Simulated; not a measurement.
**Moving the knobs of a GW run on PPbS3 (P2_1/c)**

Aim: change settings of a G0W0 run on PPbS3 (P2_1/c) and see what moves.

Program: an electronic-structure code. Level of theory: G0W0 on LDA, plane waves, PAW. Results are calculated unless marked as measured.

### Step 1. The structure

The structure is monoclinic, space group P2_1/c (No. 14). The conventional cell has a = 6.720 Å, b = 7.542 Å, c = 11.402 Å, α = 90.00°, β = 124.42°, γ = 90.00°. Nearest to P lie 3 S at 2.02 to 2.03 Å and 1 P at 2.23 Å. Pb has 8 S at 3.01 to 3.22 Å nearest. Nearest to S lie 1 P at 2.02 Å and 3 Pb at 3.13 to 3.22 Å. Nearest to S lie 1 P at 2.03 Å and 3 Pb at 3.05 to 3.19 Å. Nearest to S lie 1 P at 2.02 Å and 2 Pb at 3.01 to 3.04 Å. Farther neighbours and most contacts between anions are not listed.

The cell and positions are those that the Materials Project relaxed with its own functionals (PBE, PBE+U or r2SCAN), kept fixed. Spin-orbit coupling is left out unless a step names it. The default PAW set here is soft_2. Its files were made with PBE.

### Step 2. The base run: 2×2×2 mesh, 924 empty bands, screening to 90 eV

G0W0 replaces the xc potential by the self-energy, built once from these orbitals. Only a window of levels is corrected, while the sums run over the empty bands that the input names.

Contents of input.yaml:

```yaml
crystal:
  lattice:
    - [6.7201288317, 0.0, 0.0]
    - [0.0, 7.54168117, 0.0]
    - [-6.4445218151, 0.0, 9.405765524]
  atoms:
    - { symbol: P, position: [0.37214592, 0.39146235, 0.93454498] }
    - { symbol: P, position: [0.37214592, 0.10853765, 0.43454498] }
    - { symbol: P, position: [0.62785408, 0.60853765, 0.06545502] }
    - { symbol: P, position: [0.62785408, 0.89146235, 0.56545502] }
    - { symbol: Pb, position: [0.28345885, 0.87921129, 0.74889523] }
    - { symbol: Pb, position: [0.71654115, 0.37921129, 0.75110477] }
    - { symbol: Pb, position: [0.71654115, 0.12078871, 0.25110477] }
    - { symbol: Pb, position: [0.28345885, 0.62078871, 0.24889523] }
    - { symbol: S, position: [0.77680233, 0.80977658, 0.46243223] }
    - { symbol: S, position: [0.41051231, 0.79992893, 0.05934958] }
    - { symbol: S, position: [0.41051231, 0.70007107, 0.55934958] }
    - { symbol: S, position: [0.22319767, 0.30977658, 0.03756777] }
    - { symbol: S, position: [0.1348319, 0.49586517, 0.74069272] }
    - { symbol: S, position: [0.1348319, 0.00413483, 0.24069272] }
    - { symbol: S, position: [0.58948769, 0.20007107, 0.94065042] }
    - { symbol: S, position: [0.22319767, 0.19022342, 0.53756777] }
    - { symbol: S, position: [0.8651681, 0.50413483, 0.25930728] }
    - { symbol: S, position: [0.58948769, 0.29992893, 0.44065042] }
    - { symbol: S, position: [0.8651681, 0.99586517, 0.75930728] }
    - { symbol: S, position: [0.77680233, 0.69022342, 0.96243223] }
kpoints:
  mp_grid: { grid: [2, 2, 2] }
hamiltonian:
  xc: lda
scf:
  occupations: { method: fixed }
gw:
  n_empty_bands: 924
  ecut_chi: 90.0
  qp_bands: [v4, c4]
  qp_kpoints: band_edges
  screening: { model: contour_deformation }
```

Started as:

```
> dft run input.yaml --threads 24 --pin off --max-ram 82944MiB --backend cuda --events-out ev --progress --plain --runs-dir out --devices 1 --max-vram 78GiB
```

Numbers of over 12 decimals in the logs are rounded to 6 here.

Output:

```text
GPUs: using 1 of 1 available (devices: 1).
Engine: dft, aarch64-unknown-linux-gnu
Pseudopotentials: kind: paw
Pseudopotential: P, paw, valence charge 5, recommended cutoff 420 eV (normal), P.paw
Pseudopotential: Pb, paw, valence charge 14, recommended cutoff 420 eV (normal), Pb.paw
Pseudopotential: S, paw, valence charge 6, recommended cutoff 420 eV (normal), S.paw
Functional definition: SPW92
  exchange = slater_x
  correlation = pw_c
[...]
Crystal: 20 atoms, lattice volume = 476.694 Å³
Basis set: ecut = 420 eV, 9317 PW (Γ)
Bands: 94, of which v1, the nominal top of the filled ones, is band 74 counted from 1 (73 counted from 0)
Symmetry: 4 space group operations
Space group: P21/c (ITA 14), of the structure as read, at distance tolerance 7.8e-5 Å
k-points: 8
Non-local potential: P, projectors of the file, l = 0: 2, l = 1: 2, l = 2: 2
Non-local potential: Pb, projectors of the file, l = 0: 2, l = 1: 2, l = 2: 2, l = 3: 2
Non-local potential: S, projectors of the file, l = 0: 2, l = 1: 2, l = 2: 2
PAW form: soft (Blöchl's): semilocal exchange-correlation on the pseudo side does not see the compensation charge
PAW frozen core: P, regenerated for the run's functional, and the local potential with it (the file was generated under x = pbe(κ = 0.804, μ = 0.219515), c = pbe(β = 0.066725))
PAW frozen core: Pb, regenerated for the run's functional, and the local potential with it (the file was generated under x = pbe(κ = 0.804, μ = 0.219515), c = pbe(β = 0.066725))
PAW frozen core: S, regenerated for the run's functional, and the local potential with it (the file was generated under x = pbe(κ = 0.804, μ = 0.219515), c = pbe(β = 0.066725))
PAW one-centre angular grid: P, 110 points (default); XC on 64 Gauss nodes
PAW one-centre angular grid: Pb, 590 points (default); XC on 64 Gauss nodes
PAW one-centre angular grid: S, 110 points (default); XC on 64 Gauss nodes
Initial density: superposition of atomic densities (neutral atoms: chi_scale 0, normalization atom), corrected by the library's trained network
Initial wavefunctions: pseudopotential atomic-orbital guess
[...]
Functional: x = slater, c = lda
SCF iter   1: F=—  HF=-59756.075999 eV  |F-HF|=—  |Δ(HF+E_count)|=         —  Δρ=5.93e-3  dr2=2.03e-1  ethr=1.77e-3  ⟨swp⟩=5.9  Hψ=2982  notcnv=0  defer=138
preconditioner: auto → Resta (q_TF=auto, 2.245 Å⁻¹)  ε∞=3.9  [insulator: Δε(μ)=2.178 eV  Ē_g=12.117 eV  n_scr=94 (ndim 8)  ℏωp=20.7 eV  f_vac=0.012  ε∞_Penn≈3.9]
SCF iter   2: F=—  HF=-59756.016216 eV  |F-HF|=—  |Δ(HF+E_count)|=   5.98e-2  Δρ=2.85e-3  dr2=3.39e-2  ethr=1.37e-4  ⟨swp⟩=2.1  Hψ=1174  notcnv=0  defer=144
SCF iter   3: F=—  HF=-59756.006671 eV  |F-HF|=—  |Δ(HF+E_count)|=   9.54e-3  Δρ=7.94e-4  dr2=3.46e-3  ethr=2.29e-5  ⟨swp⟩=3.6  Hψ=1197  notcnv=0  defer=144
SCF iter   4: F=—  HF=-59756.005994 eV  |F-HF|=—  |Δ(HF+E_count)|=   6.77e-4  Δρ=1.95e-4  dr2=2.37e-4  ethr=2.34e-6  ⟨swp⟩=2.2  Hψ=1019  notcnv=0  defer=144
SCF iter   5: F=—  HF=-59756.006010 eV  |F-HF|=—  |Δ(HF+E_count)|=   1.61e-5  Δρ=5.31e-5  dr2=2.52e-5  ethr=1.60e-7  ⟨swp⟩=2.9  Hψ=1406  notcnv=0  defer=144
SCF iter   6: F=—  HF=-59756.006010 eV  |F-HF|=—  |Δ(HF+E_count)|=   1.81e-8  Δρ=1.77e-5  dr2=2.42e-6  ethr=1.70e-8  ⟨swp⟩=2.0  Hψ=955  notcnv=0  defer=144
SCF iter   7: F=-59756.006011 eV  HF=-59756.006011 eV  |F-HF|=1.85e-8  |Δ(HF+E_count)|=   7.67e-7  Δρ=3.26e-6  dr2=8.24e-8  ethr=6.76e-11  ⟨swp⟩=12.9  Hψ=4633  notcnv=0
SCF 1 converged in 7 iterations: F = -59756.006011 eV  dr2 = 8.24e-8
[...]
NSCF: frozen V_eff on 8 k-points
[...]
NSCF: frozen V_eff on 8 k-points
G₀W₀ screening: q 1/8
[... further progress lines ...]
[...]
NSCF: frozen V_eff on 1 k-points
[...]
SCF converged after 7 iterations
[...]
0    78      8.2430    -8.8243    -3.9191   -13.3831  0.7732     8.8892     8.8827  root
     1    71      4.9979   -17.7639     2.2056   -15.2230  0.7370     4.6605     4.6625  root
     1    72      4.9979   -17.7639     2.2056   -15.2230  0.7370     4.6605     4.6625  root
     1    73      5.1339   -17.7427     2.1127   -15.3188  0.7387     4.8211     4.8228  root
     1    74      5.1339   -17.7427     2.1127   -15.3188  0.7387     4.8211     4.8228  root
     1    75      8.0417    -8.6395    -3.7948   -13.0552  0.7759     8.6685     8.6626  root
     1    76      8.0417    -8.6395    -3.7948   -13.0552  0.7759     8.6685     8.6626  root
     1    77      8.2289    -8.9650    -3.9008   -13.5201  0.7722     8.8899     8.8831  root
[...]
7    75      8.0922    -8.9323    -3.6796   -13.1953  0.7749     8.6809     8.6756  root
     7    76      8.0922    -8.9323    -3.6796   -13.1953  0.7749     8.6809     8.6756  root
     7    77      8.4362    -8.3660    -3.8833   -12.8492  0.7732     9.0420     9.0360  root
     7    78      8.4362    -8.3660    -3.8833   -12.8492  0.7732     9.0420     9.0360  root
```

The job ended after 16 s (1 × NVIDIA GB200 (shared by 2 runs) with 24 threads of Arm Neoverse V2, shared host; peak memory 3.7 GiB).

Numbers from this step:

| Quantity | Value |
| --- | --- |
| bands summed | 998 |
| RPA ε∞ on this mesh (eigenvalues) | 7.569, 7.899, 8.135 |
| plane waves in the screening matrix | 927 |
| q-points in the mesh | 8 |
| G0W0 gap on the mesh | 3.089 eV |
| k of the valence top | 0, -0.5, 0 |
| k of the conduction bottom | -0.5, 0, 0 |
| starting gap on the mesh | 2.249 eV |
| Z at the valence top | 0.7444 |
| Z at the conduction bottom | 0.7782 |
| least direct G0W0 gap on the computed points | 3.122 eV |

The gap on the mesh goes from 2.25 eV to 3.09 eV, a correction of +0.84 eV. Between the two edge states, bare exchange in place of the xc potential would open the gap by 6.22 eV, and correlation takes back 5.38 eV.

### Step 3. Variant: guard bands

input.yaml, as its differences from that of step 2:

```diff
@@ -33,4 +33,4 @@
 gw:
-  n_empty_bands: 924
-  ecut_chi: 90.0
+  n_empty_bands: 774
+  ecut_chi: 80
   qp_bands: [v4, c4]
@@ -38 +38,2 @@
   screening: { model: contour_deformation }
+  n_guard_bands: 12
```

Output:

```text
GPUs: using 1 of 1 available (devices: 1).
[...]
Crystal: 20 atoms, lattice volume = 476.694 Å³
Basis set: ecut = 420 eV, 9317 PW (Γ)
Bands: 94, of which v1, the nominal top of the filled ones, is band 74 counted from 1 (73 counted from 0)
[... 1 set-up line as in the run before ...]
[...]
k-points: 8
[...]
SCF iter   1: F=—  HF=-59756.075999 eV  |F-HF|=—  |Δ(HF+E_count)|=         —  Δρ=5.93e-3  dr2=2.03e-1  ethr=1.77e-3  ⟨swp⟩=5.9  Hψ=2982  notcnv=0  defer=138
[...]
SCF iter   7: F=-59756.006011 eV  HF=-59756.006011 eV  |F-HF|=1.85e-8  |Δ(HF+E_count)|=   7.67e-7  Δρ=3.26e-6  dr2=8.24e-8  ethr=6.76e-11  ⟨swp⟩=12.9  Hψ=4633  notcnv=0
SCF 1 converged in 7 iterations: F = -59756.006011 eV  dr2 = 8.24e-8
[...]
NSCF: frozen V_eff on 8 k-points
[...]
G₀W₀ screening: q 1/8
[... further progress lines ...]
[...]
SCF converged after 7 iterations
[...]
0    78      8.2430    -8.8243    -3.8665   -13.3831  0.7738     8.9429     8.9353  root
     1    71      4.9979   -17.7639     2.2659   -15.2230  0.7380     4.7214     4.7228  root
     1    72      4.9979   -17.7639     2.2659   -15.2230  0.7380     4.7214     4.7228  root
     1    73      5.1339   -17.7427     2.1733   -15.3188  0.7398     4.8823     4.8834  root
     1    74      5.1339   -17.7427     2.1733   -15.3188  0.7398     4.8823     4.8834  root
     1    75      8.0417    -8.6395    -3.7438   -13.0552  0.7764     8.7205     8.7135  root
     1    76      8.0417    -8.6395    -3.7438   -13.0552  0.7764     8.7205     8.7135  root
     1    77      8.2289    -8.9650    -3.8482   -13.5201  0.7729     8.9437     8.9357  root
[...]
7    75      8.0922    -8.9323    -3.6281   -13.1953  0.7755     8.7334     8.7271  root
     7    76      8.0922    -8.9323    -3.6281   -13.1953  0.7755     8.7334     8.7271  root
     7    77      8.4362    -8.3660    -3.8343   -12.8492  0.7738     9.0921     9.0851  root
     7    78      8.4362    -8.3660    -3.8343   -12.8492  0.7738     9.0921     9.0851  root
```

It took 11 s on 1 × NVIDIA GB200 (shared by 2 runs) with 24 threads; peak memory 3.2 GiB.

The G0W0 gap on the mesh is 3.074 eV.

Against the base:

| setting | base | variant |
| --- | --- | --- |
| empty bands | 924 | 774 |
| screening cutoff (eV) | 90.0 | 80 |
| n guard bands | - | 12 |

```
                                    quantity  variant   base
                    starting gap on the mesh    2.249  2.249
                        G0W0 gap on the mesh    3.074  3.089
least direct G0W0 gap on the computed points    3.107  3.122
                        Z at the valence top    0.745  0.744
                  Z at the conduction bottom    0.779  0.778
```

### Step 4. Results

```yaml
base: 3.09 eV, 16 s
guard_bands: 3.07 eV, 11 s
```

What this shows: Guard bands: the gap moves by −0.01 eV. The variant differs from the base in empty bands, screening cutoff and n guard bands together, so the change can't be laid to one of them. All runs here use a coarse mesh and modest cutoffs; they test settings and are not final values. The 2×2×2 mesh is coarse for this cell (its supercell is 13 Å along the shortest edge). The RPA ε∞ on it, from the LDA start, is 7.57, 7.90 and 8.13; such meshes misread the long-range screening, most where the gap is narrow. Where an edge is built on 6p states of lead, bismuth or thallium, scalar-relativistic gaps usually stand too wide, by a few tenths to over one eV. The many-body steps are scalar-relativistic: spin-orbit coupling is not in them.

[Paths, hosts, dates, memory and timing lines, banners, echoed tables and standing remarks are left out of the program output.]

[Logs are printed without paths, hosts, clocks, repeated set-up lines and the standing remarks that a program may print on its own settings, such as how far it seeks lower states.]

[Runs of the session that timed out or met a known fault of the program may be left out.]

[Cells called generated may have been cut or substituted from an entry of the Crystallography Open Database or the Materials Project.]

[Hosts, paths, dates, database ids (printed as entryN), source tags and the programs' standing remarks are cut or masked in the printed files.]
